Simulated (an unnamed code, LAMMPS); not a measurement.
**What do other settings change for ionic liquid ethylpyridinium formate at 350 K (176 atoms)?**

Density of this cell: 1.08 g/cm³. The cell holds 176 atoms: 64 C, 8 N, 88 H and 16 O. Cell: a = 12.355 Å, b = 12.355 Å, c = 12.355 Å, α = 90.0°, β = 90.0°, γ = 90.0°. 8 ethylpyridinium, 8 formate placed at random, at 1.08 g/cm³; overlaps pushed apart, then 10 ps at 700 K with MMFF94 bonds, angles, torsions, charges and radii (Halgren, J. Comput. Chem. 17, 490 (1996)) in harmonic and 12-6 forms; charges of ions scaled by 0.8. Snapshot after 30 ps at 350 K and fixed volume.

Geometry: as built.

Reference run: Kohn-Sham DFT, PBE+D4, PAW (set soft_2), plane waves (unnamed code), cutoff 420 eV, Γ point, fixed occupations.

- r.m.s. force component: 0.9362 eV/Å
- pressure: 0.7689 GPa
- gap (highest filled to lowest empty level): 1.022 eV
- SCF cycles: 11
- time: 34 s on 4 threads of Arm Neoverse V2, shared host

**Question.** The same geometry is run again with each of these changes. How far do the results move, and how long does each run take?
- support functions medium
- functional PBEsol+D4
- cutoff 200 eV
- k-mesh 2×2×2

Differences are against the plane-wave reference (Kohn-Sham DFT, PBE+D4, PAW (set soft_2), plane waves), whose r.m.s. force component is 0.936 eV/Å. Energies are set beside the reference only for runs with its functional, potentials and electron count. The program adds a Pulay correction for the finite basis to its stress, so pressure follows the cutoff otherwise than in a code without one. Times are for 4 threads of Arm Neoverse V2, shared host. The reference's time includes ELF and grids, which some other runs skip.

| run | Δ force, r.m.s. (meV/Å) | share of r.m.s. force (%) | Δ energy (meV/atom) | Δ pressure (GPa) | Δ gap (eV) | cycles | time | host memory (GiB) |
| --- | --- | --- | --- | --- | --- | --- | --- | --- |
| reference | - | - | - | - | - | 11 | 34 s | 2.5 |
| support functions medium | 5.24 | 0.560 | -3.74 | -0.0302 | -1.0e-4 | 14 | 2.6 min | 3.7 |
| functional PBEsol+D4 | 136 | 14.5 | - | -0.508 | 0.0198 | 11 | 32 s | 2.5 |
| cutoff 200 eV | 542 | 57.9 | 1484 | 1.16 | 0.174 | 12 | 16 s | 1.0 |
| k-mesh 2×2×2 | 1.05 | 0.112 | 0.200 | 0.001 | -0.0054 | 11 | 4.8 min | 6.4 |

The change to functional PBEsol+D4 moves the forces by 136 meV/Å r.m.s. (15 %). Among numerical settings the force difference runs from 1.0 meV/Å (k-mesh 2×2×2) to 542 meV/Å (cutoff 200 eV). At 176 atoms the run with support functions medium takes roughly 4.6 times the time of plane waves (whose run also made extra analyses, so the like-for-like ratio is larger), in 14 SCF cycles against 11. In energy the support functions at preset levels lie below plane waves at 420 eV. Their grid holds more waves than that cutoff, so part of the difference is likely the reference's own basis error. 

[Hosts, paths, dates, database ids (printed as entryN), source tags and the programs' standing remarks are cut or masked in the printed files.]

[The MMFF94 radii named for the starting cell were scaled by 0.96; in molecules described by MMFF94, hydrogen bound to N, O or S took a small fixed 12-6 site in their place.]
